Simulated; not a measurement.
**Screened interactions in NaTiS2 (P-3m1)**

Wanted: the parameters of a Hubbard-Kanamori model for NaTiS2 (P-3m1).

Program: an electronic-structure code. Level of theory: non-magnetic LDA, then constrained RPA, plane waves, PAW. Results are calculated unless marked as measured.

### 1. Starting point

Symmetry: P-3m1, No. 164, trigonal system. Conventional cell: a = 3.557 Å, b = 3.557 Å, c = 6.721 Å, α = 90.00°, β = 90.00°, γ = 120.00°. Nearest to Na lie 6 S at 2.83 Å. Ti has 6 S at 2.50 Å nearest. S has 3 Ti at 2.50 Å and 3 Na at 2.83 Å nearest. Farther neighbours and most contacts between anions are not listed.

The cell and positions are those that the Materials Project relaxed with its own functionals (PBE, PBE+U or r2SCAN), kept fixed. At the settings of the band run the largest force is still 0.28 eV/Å. The default PAW set here is soft_2. Its files were made with PBE.

### 2. LDA bands and orbital weights

This step: DFT, LDA, plane waves, PAW.

Input file input.yaml:

```yaml
crystal:
  lattice:
    - [-2.51544905, 2.51544907, 1.0e-08]
    - [2.51544905, -1.0e-08, -2.51544907]
    - [-3.88026561, -3.88026556, -3.88026556]
  atoms:
    - { symbol: Na, position: [0.0, 0.0, 0.5] }
    - { symbol: Ti, position: [0.0, 0.0, 0.0] }
    - { symbol: S, position: [0.66666667, 0.33333333, 0.78894246] }
    - { symbol: S, position: [0.33333333, 0.66666667, 0.21105754] }
kpoints:
  mp_grid: { grid: [12, 12, 4] }
  band_path:
    path:
      - [[0.0, 0.0, 0.0], [0.5, 0.0, 0.0], [0.33333333, 0.33333333, 0.0], [0.0, 0.0, 0.0], [0.0, 0.0, 0.5], [0.5, 0.0, 0.5], [0.33333333, 0.33333333, 0.5], [0.0, 0.0, 0.5]]
      - [[0.5, 0.0, 0.5], [0.5, 0.0, 0.0]]
      - [[0.33333333, 0.33333333, 0.5], [0.33333333, 0.33333333, 0.0]]
    npoints: 10
hamiltonian:
  xc: lda
scf:
  occupations: { method: gaussian, width: 0.08 }
  n_extra_bands: 19
  max_iter: 150
output:
  eigenvalues: true
  forces: true
  stress: true
  fatbands: true
  write_density: true
  write_potential: true
  elf: true
  volumetric_format: npy
```

Started as:

```console
> dft run input.yaml --threads 4 --pin off --max-ram 9216MiB --backend cpu --events-out ev --progress --plain --runs-dir out
```

Numbers of over 12 decimals in the logs are rounded to 6 here.

The program printed:

```text
scf.n_extra_bands = 19 over 17 filled bands (N_el = 33.0): the run solves 36 bands
Engine: dft, aarch64-unknown-linux-gnu
Pseudopotentials: kind: paw
Pseudopotential: Na, paw, valence charge 9, recommended cutoff 420 eV (normal), Na.paw
Pseudopotential: Ti, paw, valence charge 12, recommended cutoff 420 eV (normal), Ti.paw
Pseudopotential: S, paw, valence charge 6, recommended cutoff 420 eV (normal), S.paw
Functional definition: SPW92
  exchange = slater_x
  correlation = pw_c
Crystal: 4 atoms, lattice volume = 73.657 Å³
Basis set: ecut = 420 eV, 1445 PW (Γ)
Bands: 36, of which v1, the nominal top of the filled ones, is band 17 counted from 1 (16 counted from 0)
Symmetry: 12 space group operations
Space group: P-3m1 (ITA 164), of the structure as read, at distance tolerance 4.2e-5 Å
k-points: 69 of 576
Non-local potential: Na, projectors of the file, l = 0: 3, l = 1: 2, l = 2: 1
Non-local potential: Ti, projectors of the file, l = 0: 3, l = 1: 2, l = 2: 3, l = 3: 1
Non-local potential: S, projectors of the file, l = 0: 2, l = 1: 2, l = 2: 2
PAW form: soft (Blöchl's): semilocal exchange-correlation on the pseudo side does not see the compensation charge
PAW frozen core: Na, regenerated for the run's functional, and the local potential with it (the file was generated under x = pbe(κ = 0.804, μ = 0.219515), c = pbe(β = 0.066725))
PAW frozen core: Ti, regenerated for the run's functional, and the local potential with it (the file was generated under x = pbe(κ = 0.804, μ = 0.219515), c = pbe(β = 0.066725))
PAW frozen core: S, regenerated for the run's functional, and the local potential with it (the file was generated under x = pbe(κ = 0.804, μ = 0.219515), c = pbe(β = 0.066725))
PAW one-centre angular grid: Na, 110 points (default); XC on 64 Gauss nodes
PAW one-centre angular grid: Ti, 590 points (default); XC on 64 Gauss nodes
PAW one-centre angular grid: S, 110 points (default); XC on 64 Gauss nodes
Initial density: superposition of atomic densities (neutral atoms: chi_scale 0, normalization atom), corrected by the library's trained network
Initial wavefunctions: pseudopotential atomic-orbital guess
Functional: x = slater, c = lda
SCF iter   1: F=—  HF=-5661.673643 eV  |F-HF|=—  |Δ(HF+E_count)|=         —  Δρ=7.13e-3  dr2=3.46e-2  ethr=1.77e-3  ⟨swp⟩=5.2  Hψ=11362  notcnv=0  defer=445
preconditioner: auto → LDOS  [metal: Δε(μ)=0.013 eV  Ē_g=13.817 eV  σ=0.080 eV  W_gap=0.09  n_scr=22 (ndim 8)  ℏωp=17.8 eV  f_vac=0.012  D(μ)=3.31/eV (n_scr^D=36)  β→1.0]
SCF iter   2: F=—  HF=-5661.665702 eV  |F-HF|=—  |Δ(HF+E_count)|=   7.94e-3  Δρ=3.94e-3  dr2=5.14e-3  ethr=1.05e-4  ⟨swp⟩=2.0  Hψ=4467  notcnv=0  defer=844
preconditioner: auto → Kerker (q_TF=auto, 2.387 Å⁻¹)  [metal: Δε(μ)=0.009 eV  Ē_g=13.845 eV  σ=0.080 eV  W_gap=0.07  n_scr=22 (ndim 8)  ℏωp=17.8 eV  f_vac=0.009  D(μ)=3.31/eV (n_scr^D=36)  β→0.5]
SCF iter   3: F=—  HF=-5661.662170 eV  |F-HF|=—  |Δ(HF+E_count)|=   3.53e-3  Δρ=1.14e-3  dr2=7.80e-4  ethr=1.56e-5  ⟨swp⟩=2.0  Hψ=2895  notcnv=0  defer=844
SCF iter   4: F=—  HF=-5661.662058 eV  |F-HF|=—  |Δ(HF+E_count)|=   1.11e-4  Δρ=4.84e-4  dr2=1.99e-4  ethr=2.36e-6  ⟨swp⟩=1.5  Hψ=1551  notcnv=0  defer=844
SCF iter   5: F=—  HF=-5661.662021 eV  |F-HF|=—  |Δ(HF+E_count)|=   3.74e-5  Δρ=9.63e-5  dr2=3.53e-5  ethr=6.04e-7  ⟨swp⟩=1.0  Hψ=1515  notcnv=0  defer=844
SCF iter   6: F=—  HF=-5661.662014 eV  |F-HF|=—  |Δ(HF+E_count)|=   7.01e-6  Δρ=4.14e-5  dr2=3.22e-6  ethr=1.07e-7  ⟨swp⟩=2.0  Hψ=1846  notcnv=0  defer=844
SCF iter   7: F=—  HF=-5661.662013 eV  |F-HF|=—  |Δ(HF+E_count)|=   9.98e-7  Δρ=1.11e-5  dr2=2.55e-7  ethr=9.76e-9  ⟨swp⟩=2.0  Hψ=1959  notcnv=0  defer=844
SCF iter   8: F=-5661.662013 eV  HF=-5661.662013 eV  |F-HF|=5.61e-9  |Δ(HF+E_count)|=   4.83e-8  Δρ=4.05e-6  dr2=1.70e-8  ethr=3.03e-10  ⟨swp⟩=13.1  Hψ=15787  notcnv=0
SCF 1 converged in 8 iterations: F = -5661.662013 eV  dr2 = 1.70e-8
  greatest PAW one-centre occupation: 0.999 electrons in one spin orbital (limit 2), on the Na atom at site 0 (counted from 0), in its partial waves of l = 0
NSCF: frozen V_eff on 93 k-points
SCF converged after 8 iterations
Free energy (F): -5661.662013 eV
Harris-Foulkes:  -5661.662013 eV  (|F-HF|=5.61e-9)
Internal energy: -5661.651472 eV  (E = F + TS)
E sigma→0 (E₀):  -5661.656743 eV
Entropy (-TS):   -0.010541 eV (-2.635 meV/atom)
Fermi energy:    8.076246 eV
--- Per-component energies (eV) ---
  E_band       = -397.702942
  E_kinetic    = 607.790302
  E_local      = -2571.858380  (includes V_loc(G=0)·N_el)
  E_nonlocal   = 186.376127
  E_hartree    = 975.104382
  E_xc         = -328.821765
  E_vxc        = -348.717192  (∫ρ·V_xc dr)
  E_paw        = -2380.438732  (= ΣΔE_a)
  E_vpaw       = -221.502519  (= ΣTr[D̂ρ^β])
  E_aug_tail   = 0.000095  (compensation charges beyond the density's cutoff)
  E_ewald      = -2150.576736
  E_core_change = 0.773235  (= ΣΔE_core)
  E_smearing   = -0.010541  (= −TS)
  E_closure    = -0.000000  (closes the sum)
  Σ components = -5661.662013   (vs F -5661.662013, Δ=0.00e0)
--- Forces (eV/Å), atoms counted from 1 ---
  atom   1  Na     0.00000000     0.00000000     0.00000000
  atom   2  Ti     0.00000000     0.00000000    -0.00000000
  atom   3  S     -0.15908464    -0.15908464    -0.15908464
  atom   4  S      0.15908464     0.15908464     0.15908464
  max |Σ_I F_I| component: 2.78e-17 eV/Å
--- Stress (GPa, compression-positive) ---
       -5.870800       1.045339       1.045339
        1.045339      -5.870800       1.045339
        1.045339       1.045339      -5.870800
  P = ⅓ Tr σ = -5.8708 GPa (-58.708 kbar)
--- Band table (eV; the first three rows and the last of 69) ---
  k-point 0: bands = [... 13 lower, 5.9007, 6.8417, 6.8417, 8.0994, 8.0994, 8.1420, 10.5454, 10.5454, ... 15 higher]
  k-point 1: bands = [... 13 lower, 5.1747, 6.8082, 6.8082, 8.0994, 8.0994, 8.4736, 10.6047, 10.6047, ... 15 higher]
  k-point 2: bands = [... 13 lower, 4.6683, 6.7751, 6.7751, 8.0994, 8.0994, 8.6665, 10.6645, 10.6645, ... 15 higher]
  k-point 68: bands = [... 13 lower, 4.2341, 4.6873, 4.6873, 8.6183, 8.8681, 8.8681, 10.4075, 10.4075, ... 15 higher]
```

Wall time 4.4 s (4 threads of Arm Neoverse V2, shared host); peak memory 0.46 GiB; 17 s of CPU time.

This step gave:

| Item | Value |
| --- | --- |
| pressure | -5.871 GPa |

The electronic bands at the labelled points (eV, zero at the Fermi level):

```
    point  band 13  band 14  band 15  band 16  band 17  band 18  band 19  band 20
        Γ    -3.43    -2.18    -1.23    -1.23     0.02     0.02     0.07     2.47
  halfway    -3.85    -3.32    -2.21    -2.20    -0.21     0.75     0.76     2.00
        M    -3.84    -3.54    -3.38    -2.57    -0.49     0.92     1.22     2.51
  halfway    -3.91    -3.73    -3.43    -3.34     0.12     0.91     1.09     2.02
        K    -4.82    -3.60    -3.60    -3.58     0.52     0.96     0.96     1.94
  halfway    -4.17    -3.41    -2.83    -2.27     0.09     0.60     1.00     1.75
        Γ    -3.43    -2.18    -1.23    -1.23     0.02     0.02     0.07     2.47
  halfway    -3.42    -2.90    -1.27    -1.27     0.02     0.02     0.40     2.53
        A    -3.41    -3.41    -1.30    -1.30     0.02     0.02     0.59     2.59
  halfway    -3.71    -3.32    -2.62    -2.21    -0.24     0.78     1.01     1.66
        L    -3.77    -3.40    -3.01    -2.52    -0.62     0.92     1.20     2.52
  halfway    -3.90    -3.65    -3.29    -3.14    -0.05     0.92     1.04     2.08
        H    -4.84    -3.84    -3.39    -3.39     0.54     0.79     0.79     2.33
  halfway    -3.89    -3.35    -2.88    -2.54     0.25     0.32     1.18     1.91
        A    -3.41    -3.41    -1.30    -1.30     0.02     0.02     0.59     2.59
jump to L    -3.77    -3.40    -3.01    -2.52    -0.62     0.92     1.20     2.52
  halfway    -3.83    -3.39    -3.25    -2.55    -0.54     0.92     1.21     2.58
        M    -3.84    -3.54    -3.38    -2.57    -0.49     0.92     1.22     2.51
jump to H    -4.84    -3.84    -3.39    -3.39     0.54     0.79     0.79     2.33
  halfway    -4.89    -3.70    -3.49    -3.49     0.53     0.87     0.87     2.13
        K    -4.82    -3.60    -3.60    -3.58     0.52     0.96     0.96     1.94
```

Of the projections kept (Ti 3d, S 3p), the largest for each band there; the rest of the weight can lie on other orbitals:

```
point    band 13    band 14    band 15    band 16     band 17     band 18     band 19     band 20
    Γ  S 3p 0.57  S 3p 0.98  S 3p 0.99  S 3p 0.99  Ti 3d 0.97  Ti 3d 0.97  Ti 3d 0.78  Ti 3d 0.54
    M  S 3p 0.67  S 3p 0.97  S 3p 0.63  S 3p 0.98  Ti 3d 0.82  Ti 3d 1.00  Ti 3d 0.91  Ti 3d 0.50
    K  S 3p 0.80  S 3p 0.80  S 3p 0.80  S 3p 0.96  Ti 3d 0.91  Ti 3d 0.84  Ti 3d 0.84  Ti 3d 0.63
    Γ  S 3p 0.57  S 3p 0.98  S 3p 0.99  S 3p 0.99  Ti 3d 0.97  Ti 3d 0.97  Ti 3d 0.78  Ti 3d 0.54
    A  S 3p 0.56  S 3p 0.56  S 3p 0.99  S 3p 0.99  Ti 3d 0.97  Ti 3d 0.97  Ti 3d 0.79  Ti 3d 0.55
    L  S 3p 0.71  S 3p 0.64  S 3p 0.97  S 3p 0.98  Ti 3d 0.83  Ti 3d 1.00  Ti 3d 0.91  Ti 3d 0.61
```

Valence density in the ac plane at fractional y = 0.000, with atoms of Na and Ti within 0.2 Å of it. It is the smooth field of the valence electrons, not physical close to the nuclei.

Ten steps, logarithmic in the rise over the least value, from '_' (0 e/Å³) to '@' (19 e/Å³), each cell a mean:
```
%%##**--............::==**%%
##**++::..............--++**
==--::................::::--
..........::::::::..........
____......::::::::::......__
______......::::::......____
________..............______
__________..........________
....______________________..
++==::________________..--++
%%%%++::______________::**%%
@@@@**::______________--##@@
@@%%**::______________--**%%
##**--..______________..==**
::::..__________________..::
____________......__________
________..............______
______......::::::....______
______....::::::::::....____
..........::::::::::........
--::::......::::........::--
**++==::..............::==++
%%##**--............::==**##
%%%%##==......__....::++##%%
```
Columns run along a (3.6 Å), rows up along c (6.7 Å). Atoms in or near the plane, at fractional coordinates: Na at (0.00, 0.50), Ti at (0.00, 0.00).

ELF in the ac plane at fractional y = 0.000, with atoms of Na and Ti within 0.2 Å of it. It is the smooth field of the valence electrons, not physical close to the nuclei.

Ten even steps from '0' (0.02) to '9' (0.77), each cell a mean:
```
25741133211575
77621356531367
44224788863124
11137999986311
11258999997421
11258999997421
01247899986310
00014788874100
21001467641001
76300133210146
57730001000476
25740000000574
46730000000476
77510022100257
32001356530013
00014688763000
00136899985310
11257999997421
11258999997421
01147999996311
32125799874123
77522467642257
46731234311576
03751122111672
```
Columns run along a (3.6 Å), rows up along c (6.7 Å). Atoms in or near the plane, at fractional coordinates: Na at (0.00, 0.50), Ti at (0.00, 0.00).

### 3. Constrained RPA: Ti t2g, bands v1 to c2, 6×6×4 mesh, medium accuracy

Constrained RPA screens the interaction with every transition except those inside the target bands, which a later many-body model would treat itself.

This step: constrained RPA on LDA, plane waves, PAW.

input.yaml, the sections that differ from step 2:

```yaml
kpoints:
  mp_grid: { grid: [12, 12, 4] }
output:
  crpa:
    kmesh: [6, 6, 4]
    target_bands: [v1, c2]
    projections: [{ species: Ti, l: d, shell: 3, orbitals: [dxz, dyz, dxy] }]
  local_orbitals:
    kmesh: [6, 6, 4]
    orbitals: [{ species: Ti, l: d, shell: 3, orbitals: [dxz, dyz, dxy] }]
    window: { bands: [v1, c2] }
    seedname: lo
# crystal, hamiltonian, scf: as in step 2
```

The program printed:

```text
[...]
Crystal: 4 atoms, lattice volume = 73.657 Å³
Basis set: ecut = 420 eV, 1445 PW (Γ)
Bands: 36, of which v1, the nominal top of the filled ones, is band 17 counted from 1 (16 counted from 0)
Symmetry: 12 space group operations
[...]
k-points: 69 of 576
[...]
SCF iter   1: F=—  HF=-5661.673643 eV  |F-HF|=—  |Δ(HF+E_count)|=         —  Δρ=7.13e-3  dr2=3.46e-2  ethr=1.77e-3  ⟨swp⟩=5.2  Hψ=11362  notcnv=0  defer=445
[...]
SCF iter   8: F=-5661.662013 eV  HF=-5661.662013 eV  |F-HF|=5.68e-9  |Δ(HF+E_count)|=   4.85e-8  Δρ=4.04e-6  dr2=1.71e-8  ethr=3.03e-10  ⟨swp⟩=8.1  Hψ=10968  notcnv=0
SCF 1 converged in 8 iterations: F = -5661.662013 eV  dr2 = 1.71e-8
[...]
NSCF: frozen V_eff on 27 k-points
[...]
cRPA screening: q 1/144
cRPA screening: q 2/144
cRPA screening: q 4/144 (q-point 3)
cRPA screening: q 5/144
cRPA screening: q 11/144 (q-point 6)
cRPA screening: q 17/144 (q-point 7)
cRPA screening: q 23/144 (q-point 8)
cRPA screening: q 29/144 (q-point 9)
cRPA screening: q 35/144 (q-point 10)
cRPA screening: q 41/144 (q-point 11)
cRPA screening: q 47/144 (q-point 12)
cRPA screening: q 53/144 (q-point 13)
cRPA screening: q 56/144 (q-point 14)
cRPA screening: q 62/144 (q-point 15)
cRPA screening: q 65/144 (q-point 29)
cRPA screening: q 71/144 (q-point 30)
cRPA screening: q 83/144 (q-point 31)
cRPA screening: q 89/144 (q-point 33)
cRPA screening: q 101/144 (q-point 34)
cRPA screening: q 113/144 (q-point 35)
cRPA screening: q 125/144 (q-point 36)
cRPA screening: q 137/144 (q-point 57)
cRPA screening: q 139/144 (q-point 58)
cRPA screening: q 143/144 (q-point 59)
SCF converged after 8 iterations
Free energy (F): -5661.662013 eV
[...]
Internal energy: -5661.651472 eV  (E = F + TS)
E sigma→0 (E₀):  -5661.656743 eV
Entropy (-TS):   -0.010541 eV (-2.635 meV/atom)
Fermi energy:    8.076246 eV
[...]
--- Band table (eV; the first three rows and the last of 69) ---
  k-point 0: bands = [... 13 lower, 5.9007, 6.8417, 6.8417, 8.0994, 8.0994, 8.1420, 10.5454, 10.5454, ... 15 higher]
  k-point 1: bands = [... 13 lower, 5.1747, 6.8082, 6.8082, 8.0994, 8.0994, 8.4736, 10.6047, 10.6047, ... 15 higher]
  k-point 2: bands = [... 13 lower, 4.6683, 6.7751, 6.7751, 8.0994, 8.0994, 8.6665, 10.6645, 10.6645, ... 15 higher]
  k-point 68: bands = [... 13 lower, 4.2341, 4.6873, 4.6873, 8.6183, 8.8681, 8.8681, 10.4075, 10.4075, ... 15 higher]
--- cRPA (band scheme, projected local orbitals): target bands 17..19 (1-based), 3 Wannier function(s), 6×6×4 mesh, 38 bands' worth read of 43 solved, ecut_chi 136.0 eV, v(q+G=0) probe_charge, pair densities all_electron ---
  bands read: the sum over 38 bands ends inside a degenerate multiplet in 3 slots, whose members it reads at an even weight; the widest, k=0: bands 38 to 39 (counted from 1) at 1/2 each
  χ-basis size per q: N_G = 246..276
  window electrons = 1.0000, filled by tetrahedron_uncorrected; constrained ε̄⁻¹(q = 0, 0) head = 0.137607; min gauge Gram eig = 0.6816
  Kanamori averages over each shell's own Wannier functions (sites counted from 0, functions from 1):
    Site 1, 3D, 3 of 5 d orbitals (Wannier functions 1, 2, 3; wannier90's mr 2, 3, 5):
      screened: U = 2.3997 eV, U' = 1.7239 eV, J = 0.3272 eV
      screened, to within: U = 4.3e-3 eV, U' = 4.3e-3 eV, J = 5.6e-4 eV
      bare: V = 13.1083 eV, V' = 12.1781 eV, J = 0.4448 eV
  Hermiticity witness max|P − P†| over intra, direct and exchange elements: 5.33e-15 eV (screened), 2.13e-24 eV (bare)
  Reality witness max|Im| over intra, direct and exchange elements: 1.01e-19 eV (screened), 6.66e-19 eV (bare)
```

It took 3.3 min on 4 threads; peak memory 0.64 GiB.

Numbers from this step:

| Item | Value |
| --- | --- |
| U | 2.400 eV |
| U prime (inter-orbital) | 1.724 eV |
| J | 0.3272 eV |
| bare V | 13.11 eV |
| bare J | 0.4448 eV |
| stated bound on U | 0.004203 eV |
| U over bare V | 0.1831 |
| electrons in the window | 1.000 |
| head of the constrained inverse dielectric matrix | 0.1376 |
| least eigenvalue of the projection's overlap | 0.6816 |
| target functions | 3 |
| bands in the sums | 38 |
| r.m.s. miss of the model bands | 0.01755 eV |
| width of the target bands | 1.835 eV |
| weight of the projected orbitals in the window | 0.8718 |

On the Ti t2g shell, screening brings the on-site interaction from 13.1 eV down to U = 2.40 eV.

Kanamori averages over each shell's functions. Crpa shells, by row:

```
site  element  shell  orbitals  U (eV)  U' (eV)  J (eV)  bare V (eV)  bare V' (eV)  bare J (eV)  bound on U (eV)
   2       Ti     3D         3     2.4    1.724  0.3272        13.11         12.18       0.4448         0.004203
```

Density-density elements U_iijj, eV. U matrix, by row:

```
orbital  Ti2 dxz  Ti2 dyz  Ti2 dxy
Ti2 dxz      2.4    1.724    1.724
Ti2 dyz    1.724      2.4    1.724
Ti2 dxy    1.724    1.724      2.4
```

Exchange elements U_ijji, eV. J matrix, by row:

```
orbital  Ti2 dxz  Ti2 dyz  Ti2 dxy
Ti2 dxz        -    0.327    0.327
Ti2 dyz    0.327        -    0.327
Ti2 dxy    0.327    0.327        -
```

Projected local orbitals of the target window. The electronic bands at the labelled points (eV, zero at the Fermi level; # counts the bands kept):

```
    point     #1    #2    #3
        Γ   0.02  0.02  0.07
  halfway  -0.20  0.78  0.79
        M  -0.49  0.92  1.22
  halfway   0.14  0.89  1.09
        K   0.52  0.96  0.96
  halfway   0.09  0.60  1.00
        Γ   0.02  0.02  0.07
  halfway   0.02  0.02  0.40
        A   0.02  0.02  0.59
  halfway  -0.24  0.78  1.07
        L  -0.62  0.92  1.20
  halfway  -0.04  0.90  1.04
        H   0.54  0.79  0.79
  halfway   0.25  0.32  1.18
        A   0.02  0.02  0.59
jump to L  -0.62  0.92  1.20
  halfway  -0.54  0.92  1.21
        M  -0.49  0.92  1.22
jump to H   0.54  0.79  0.79
  halfway   0.53  0.87  0.87
        K   0.52  0.96  0.96
```

The same for Kohn-Sham, solved directly:

```
point     #1    #2    #3
    Γ   0.02  0.02  0.07
    M  -0.49  0.92  1.22
    K   0.52  0.96  0.96
    Γ   0.02  0.02  0.07
    A   0.02  0.02  0.59
    L  -0.62  0.92  1.20
    H   0.54  0.79  0.79
    A   0.02  0.02  0.59
    L  -0.62  0.92  1.20
    M  -0.49  0.92  1.22
    H   0.54  0.79  0.79
    K   0.52  0.96  0.96
```

The first set of electronic bands as a text plot (rows in eV):

```
    1.2 |      ****                       ***       **    ***
    1.1 |          *    **             * *        **
    1.0 |     *     *  *  *           * *    *   *    *
    1.0 |        *  ***                   ***             ***   *
    0.9 |     *** **   *   *         *  **   **                *
    0.8 |    *          *              *       **      *     **
    0.7 |                *          *
    0.6 |   *               *         *                 *
    0.6 |   *             *       **            **       *   **
    0.5 |  *         **          *   *         *  *            **
    0.4 |  *        *  *   * *                   *
    0.3 |                                         ***
    0.3 | *             *   *       *         *    ****
    0.2 | *              *      *                      *
    0.1 |*         *      *****                         *
    0.0 |**                  *********                  **
    0.0 |  *                                 *
   -0.1 |   *                         *
   -0.2 |    *    *
   -0.3 |                              *
   -0.3 |     *                             *
   -0.4 |      * *
   -0.5 |       *                       *                   *
   -0.6 |                                ***              **
         Γ       M   K         Γ   A       L    H       A|L M|H K
```

Onsite levels, by row:

```
orbital  level less Fermi level (eV)
Ti2 dxz                       0.5567
Ti2 dyz                       0.5567
Ti2 dxy                       0.5567
```

Largest distinct elements between sites. Hoppings, by row:

```
   from       to     cell  distance (Å)   t (eV)
Ti2 dxz  Ti2 dxz    0 1 0         3.557  -0.3002
Ti2 dxy  Ti2 dxy    0 1 0         3.557   0.0846
Ti2 dyz  Ti2 dyz    2 2 0         7.115  -0.0658
Ti2 dyz  Ti2 dxy    0 1 0         3.557    0.058
Ti2 dxy  Ti2 dxy  -1 -1 1         7.604  -0.0279
Ti2 dxy  Ti2 dxz    0 0 1         6.721  -0.0232
Ti2 dxz  Ti2 dxy   -1 1 0         6.162  -0.0192
Ti2 dyz  Ti2 dxz  0 -1 -1         7.604  -0.0157
Ti2 dyz  Ti2 dyz  -3 -3 0         10.67  -0.0154
Ti2 dyz  Ti2 dxy    0 2 0         7.115  -0.0092
Ti2 dxz  Ti2 dyz   -1 2 0         9.412   0.0089
Ti2 dyz  Ti2 dxz   0 -2 0         7.115   0.0077
```

(Continued in part 2 of 2.)

[Paths, hosts, dates, memory and timing lines, banners, echoed tables and standing remarks are left out of the program output.]

[Logs are printed without paths, hosts, clocks, repeated set-up lines and the standing remarks that a program may print on its own settings, such as how far it seeks lower states.]

[Runs of the session that timed out or met a known fault of the program may be left out.]

[Hosts, paths, dates, database ids (printed as entryN), source tags and the programs' standing remarks are cut or masked in the printed files.]
